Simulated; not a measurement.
# The substitutional impurity Mn_B in BP (F-43m) at charge 0, part 2 of 2

Wanted: the geometry of Mn_B at charge 0 in BP (F-43m), and the states that it brings. We take a cell of 54 host atoms with 1 B taken out and 1 Mn put in.

Plane-wave PAW DFT, r2SCAN; relaxation and single points of a defect supercell.

So far: Starting point; Relaxing the atoms, r2SCAN.

### 3. Single point on the relaxed structure

Level of this step: plane-wave PAW DFT, r2SCAN; single point of a neutral defect supercell on the structure relaxed with r2SCAN; PAW set soft_1.

This run also reports how far each state near the gap is spread, and the spin density at the nuclei.

Contents of q0_M2.point/input.yaml:

```yaml
crystal:
  checkpoint: "../q0_M2.relax.run"
  host: checkpoint
basis:
  ecutwfc: 500
  xc_grid: 2
hamiltonian:
  xc: r2scan
  pseudopotentials: { kind: paw, paw: { folder: soft_1 } }
kpoints:
  mp_grid: { grid: [2, 2, 2], shift: [0.5, 0.5, 0.5] }
magnetization:
  spin_polarized: true
  initial_magnetization: 2
  spin_locking: { lock_magnetization: hard }
scf:
  occupations: { method: fixed }
  max_iter: 80
output:
  forces: true
  eigenvalues: true
  charged_corrections:
    epsilon: 9.31
    static_epsilon: 9.42
    defect_position: [0.666667, 0.333333, 0.666667]
  eigenstates: { localisation: true }
  populations: true
  efg: {}
checkpoint:
  read: "../q0_M2.relax.run"
  write: "../q0_M2.point.run"
  compress: false
  write_wavefunctions: false
  write_every: 100000
```

Started as:

```console
$ dft run input.yaml --threads 4 --pin off --max-ram 7536MiB --backend cpu --events-out ev --progress --plain --runs-dir out
```

Numbers of over 12 decimals in the logs are rounded to 6 here.

What it wrote:

```text
[...]
crystal.checkpoint: the structure is that of <dir>, a `relax` run, at its step 5: its result, under r2scan at a charge of 0 e; 54 atoms read, 1 with a starting moment; crystal.structure_sha256 for this input is
[...]
Crystal: 54 atoms, lattice volume = 630.129 Å³
Basis set: ecut = 500 eV, 16049 PW (Γ), exchange–correlation on 144×144×144 points (8 copies of the dense FFT grid, shifted against one another)
Bands: 169, of which v1, the nominal top of the filled ones, is band 114 counted from 1 (113 counted from 0)
Symmetry: 1 space group operations
[...]
k-points: 4 of 8 (time reversal used)
[...]
Stability of the state it starts from, as read at its close in the collinear treatment: not read, because the mixer in use, unlike msr1, does not test its closes by its own steps (another_mixer); its run was given moments
Starting moments: Σ|m| = 2 μB on 1 of 54 sites; this step starts from the density that it was given
[...]
SCF iter   1: F=—  HF=-28494.301037 eV  |F-HF|=—  |Δ(HF+E_count)|=         —  Δρ=1.37e-6 (↑1.04e-6 ↓1.37e-6)  dr2=2.22e-8  dr2_τ=1.33e-10  dr2_m=4.30e-10  M=2.000 μB ∫|m|=2.594 μB  β_m=1.20  ethr=3.09e-11  ⟨swp⟩=3.2  Hψ=3198  notcnv=0
[...]
SCF iter   2: F=-28494.301037 eV  HF=-28494.301037 eV  |F-HF|=1.19e-8  |Δ(HF+E_count)|=   7.77e-9  Δρ=1.18e-6 (↑8.75e-7 ↓1.18e-6)  dr2=1.55e-8  dr2_τ=8.81e-11  dr2_m=2.70e-10  M=2.000 μB ∫|m|=2.594 μB  ethr=9.75e-12  ⟨swp⟩=3.4  Hψ=3199  notcnv=0
SCF 1 converged in 2 iterations: F = -28494.301037 eV  dr2 = 1.55e-8
[...]
this state was not tested for a lower state beside it, because the mixer in use, unlike msr1, does not test its closes by its own steps (another_mixer; see scf.mixing.algorithm and scf.lower_state_search)
SCF converged after 2 iterations
Magnetization: 2.0000 μB (115.0000 up, 113.0000 down)
Absolute magnetization: 2.5999 μB (∫|ρ↑−ρ↓|, with the PAW one-centre terms)
[...]
Per-site moments (μB) at R_I (Å): [(4.3424336327690066e-5, 0.809162), (-0.00135904, 0.800260), (0.000150611, 0.809294), [... 51 left out ...]
Free energy (F): -28494.301037 eV
[...]
Internal energy: -28494.301037 eV  (E = F + TS)
E sigma→0 (E₀):  -28494.301037 eV
Fermi energy:    10.462485 (↑ 10.496909, ↓ 10.062039) eV
[...]
--- Forces (eV/Å), atoms counted from 1 ---
  atom   1  B     -0.00026544     0.00094075    -0.00061838
  atom   2  P      0.00097719     0.00018121     0.00076022
  [... 2 atoms left out ...]
  atom   5  B     -0.00196896     0.00214637    -0.00181082
  [... 16 atoms left out ...]
  atom  22  P      0.00031167     0.00537550    -0.00116548
  [... 1 atom left out ...]
  atom  24  P     -0.00058284     0.00179406    -0.00424886
  [... 3 atoms left out ...]
  atom  28  P     -0.00000305    -0.00026438     0.00475301
  atom  29  B     -0.00065574    -0.00097966    -0.00048350
  [... 5 atoms left out ...]
  atom  35  B      0.00004876    -0.00031589    -0.00486010
  [... 4 atoms left out ...]
  atom  40  P      0.00069330    -0.00364194    -0.00397151
  [... 2 atoms left out ...]
  atom  43  B     -0.00201266    -0.00096473     0.00413827
  [... 1 atom left out ...]
  atom  45  B     -0.00049483    -0.00027484     0.00134507
  [... 1 atom left out ...]
  atom  47  Mn     0.00497547     0.00014123     0.00226564
  [... 7 atoms left out ...]
  max |Σ_I F_I| component: 3.76e-3 eV/Å
--- PAW observables at the nuclei: V_zz in 10²¹ V/m², potentials from the cell's mean, atoms counted from 1 ---
  [... 8 lines on atoms farther from the defect left out ...]
  atom   5  B  V_zz =    +0.113839   η = 0.3235   by run symmetry: allowed
            electrostatic potential = -326.061422 V   contact ρ = 485.146088 e/Å³   contact ρ_s (e/Å³): all electrons +0.109554, valence +0.106878
  [... 32 lines on atoms farther from the defect left out ...]
  atom  22  P  V_zz =    -3.566075   η = 0.0277   by run symmetry: allowed
[...]
atom  24  P  V_zz =    -3.914284   η = 0.1083   by run symmetry: allowed
[...]
atom  28  P  V_zz =    -4.022080   η = 0.0923   by run symmetry: allowed
[...]
atom  29  B  V_zz =    -0.050624   η = 0.2615   by run symmetry: allowed
[...]
atom  35  B  V_zz =    +0.111882   η = 0.3311   by run symmetry: allowed
[...]
atom  40  P  V_zz =    -4.045281   η = 0.0885   by run symmetry: allowed
[...]
atom  43  B  V_zz =    +0.150040   η = 0.1507   by run symmetry: allowed
[...]
atom  45  B  V_zz =    +0.076606   η = 0.7799   by run symmetry: allowed
[...]
atom  47  Mn V_zz =    +8.093486   η = 0.2939   by run symmetry: allowed
[...]
--- Band table (eV; the first three rows and the last of 8) ---
[...]
[... further k-points left out ...]
--- Löwdin populations: 54 sites ---
  site symbol       q [e]    m [muB]
     0      B      3.6349     0.0002
     1      P      4.2761     0.0024
  [... 2 atoms left out ...]
     4      B      3.6446     0.0227
  [... 16 atoms left out ...]
    21      P      4.5343    -0.0695
  [... 1 atom left out ...]
    23      P      4.5502    -0.0608
  [... 3 atoms left out ...]
    27      P      4.5502    -0.0594
    28      B      3.6554     0.0038
  [... 5 atoms left out ...]
    34      B      3.6446     0.0228
  [... 4 atoms left out ...]
    39      P      4.5509    -0.0584
  [... 2 atoms left out ...]
    42      B      3.6443     0.0248
  [... 1 atom left out ...]
    44      B      3.6422     0.0259
  [... 1 atom left out ...]
    46     Mn     14.4679     2.0732
  [... 7 atoms left out ...]
  spilling = 0.008580 (of n_electrons = 228.000000)
```

Wall time 58 s (4 threads of Arm Neoverse V1, shared host); peak memory 3.1 GiB; 3.8 min of CPU time.

From eigenstates.tsv, first k-point; energies on the run's zero. The participation number counts the atoms that a state is spread over, of 54; bands count from 0.

```tsv
spin	band	energy (eV)	occupation	participation	largest share on	share
down	107	8.285	1.00	32.0	Mn47	0.11
down	108	8.337	1.00	33.0	Mn47	0.11
down	109	8.454	1.00	34.7	Mn47	0.11
down	110	9.058	1.00	45.3	Mn47	0.07
down	111	9.108	1.00	44.5	Mn47	0.08
down	112	9.789	1.00	2.2	Mn47	0.66
down	113	10.428	0.00	2.9	Mn47	0.58
down	114	11.151	0.00	13.7	Mn47	0.24
down	115	11.405	0.00	49.5	Mn47	0.03
down	116	11.432	0.00	48.2	Mn47	0.04
down	117	11.518	0.00	27.3	Mn47	0.15
up	109	8.242	1.00	29.9	Mn47	0.12
up	110	8.287	1.00	46.5	Mn47	0.05
up	111	8.766	1.00	2.2	Mn47	0.66
up	112	8.946	1.00	44.5	Mn47	0.05
up	113	8.951	1.00	44.2	Mn47	0.05
up	114	10.497	1.00	6.1	Mn47	0.36
up	115	10.949	0.00	7.2	Mn47	0.32
up	116	10.980	0.00	7.4	Mn47	0.31
up	117	11.376	0.00	52.0	P2	0.03
up	118	11.396	0.00	51.7	P16	0.03
up	119	11.400	0.00	51.0	P14	0.03
```

Under r2SCAN at the first k-point of a 2×2×2 shifted mesh, the highest filled state is spin up, spread over 6 of 54 atoms, and the lowest empty one, 0.07 eV below it, is spin down, spread over 3 of 54 atoms.

Valence electrons by atom (Löwdin), nearest atoms first, with the excess over far atoms of the same element, which can also hold differences between inequivalent host sites (the log counts sites from 0):

```tsv
atom	distance from the centre (Å)	electrons	excess
Mn47	0.03	14.468	-
P22	2.11	4.534	0.247
P24	2.14	4.550	0.263
P28	2.14	4.550	0.263
P40	2.15	4.551	0.263
B45	3.23	3.642	0.007
B43	3.23	3.644	0.009
B35	3.23	3.645	0.009
```

The largest moments in the atoms' spheres: Mn47 1.73, P24 -0.03, P28 -0.03, P40 -0.03, P22 -0.02, B45 0.01 μB.

Contact couplings A = (2/3) μ0 ge μB gN μN ρs / (2S h), for each element's most abundant magnetic isotope:

```tsv
atom	isotope	distance from the centre (Å)	contact spin density (e/Å³)	A (MHz)
P22	31P	2.11	-0.533	-71.5
P24	31P	2.14	-0.506	-67.9
P28	31P	2.14	-0.500	-67.1
P40	31P	2.15	-0.499	-66.9
P16	31P	4.94	0.318	42.6
P2	31P	4.94	0.269	36.1
P32	31P	4.94	0.267	35.8
P20	31P	4.94	0.154	20.7
Mn47	55Mn	0.03	-0.221	-18.1
P4	31P	4.94	0.107	14.4
```

From the caveats of place-levels on the r2SCAN run of this state at a 2×2×2 shifted mesh, each cut to its opening words:

- charge 0 (2 μB): its moments are held at its close (magnetization.spin_locking), by a field of 0.034 eV a Bohr magneton, and its energy and levels are of the state that this [...]
- charge 0 (2 μB): flagged: stability check not made

### 4. Results

```json
{
  "charge": "0",
  "total moment": "2.00 μB, locked in the input",
  "energy over the lowest state of this charge, uncorrected": "0.46 eV",
  "energy gained in the first finished relaxation of this state as set up": "3.30 eV, from the randomly displaced start",
  "largest displacement from the ideal sites": "0.18 Å",
  "neighbours of Mn47": "P 2.13, P 2.13, P 2.13, P 2.14, B 3.21, B 3.22, B 3.22, B 3.23, B 3.23, B 3.24, B 3.24, B 3.24, B 3.24, B 3.24 Å",
  "move of Mn47 off its site": "0.03 Å",
  "highest filled state at the first k-point": "spin up, spread over 6 of 54 atoms",
  "lowest empty state at the first k-point": "0.07 eV below it, spin down, spread over 3 of 54 atoms",
  "largest moment in an atom's sphere": "1.73 μB on Mn47",
  "largest contact hyperfine coupling": "-71 MHz (31P, P22)"
}
```

In words: At charge 0 the cell relaxes by 3.30 eV from its start (a figure that depends in part on that start) in its first finished relaxation; after the last one (r2SCAN) atoms stand up to 0.18 Å from the ideal sites; at the first k-point the highest filled state is spread over 6 of 54 atoms and the lowest empty one lies 0.07 eV below it. place-levels (r2SCAN) holds charge 0 at 0 μB (lowest), 4 μB (0.40 eV over the lowest) and 2 μB (0.46 eV over the lowest), and puts (+1/0) at 0.11 eV and (0/−1) at 1.42 eV (with band filling) (no change of the lowest state) above the valence top, with a gap of 1.41 eV. Another run of this charge, with another spin or start, lies 0.46 eV lower under r2SCAN at a 2×2×2 shifted mesh, so this is not the ground state. The energy fell by 3.301 eV from the randomly displaced start; against the sites as typed, P40 ends farthest off, by 0.18 Å, once the mean shift is taken out. Limits: r2SCAN makes the gap too small and tends to spread out bound carriers.

[Logs are printed without paths, hosts, clocks, repeated set-up lines and the standing remarks that a program may print on its own settings, such as how far it seeks lower states.]

[Hosts, paths, dates, database ids (printed as entryN), source tags and the programs' standing remarks are cut or masked in the printed files.]

[A defect's name tells the site on which it was built; relaxed atoms can leave that site.]

[For some hosts the program warned that the k-mesh of the response run may be too coarse for force constants and the static dielectric constant; such warnings are not shown here.]
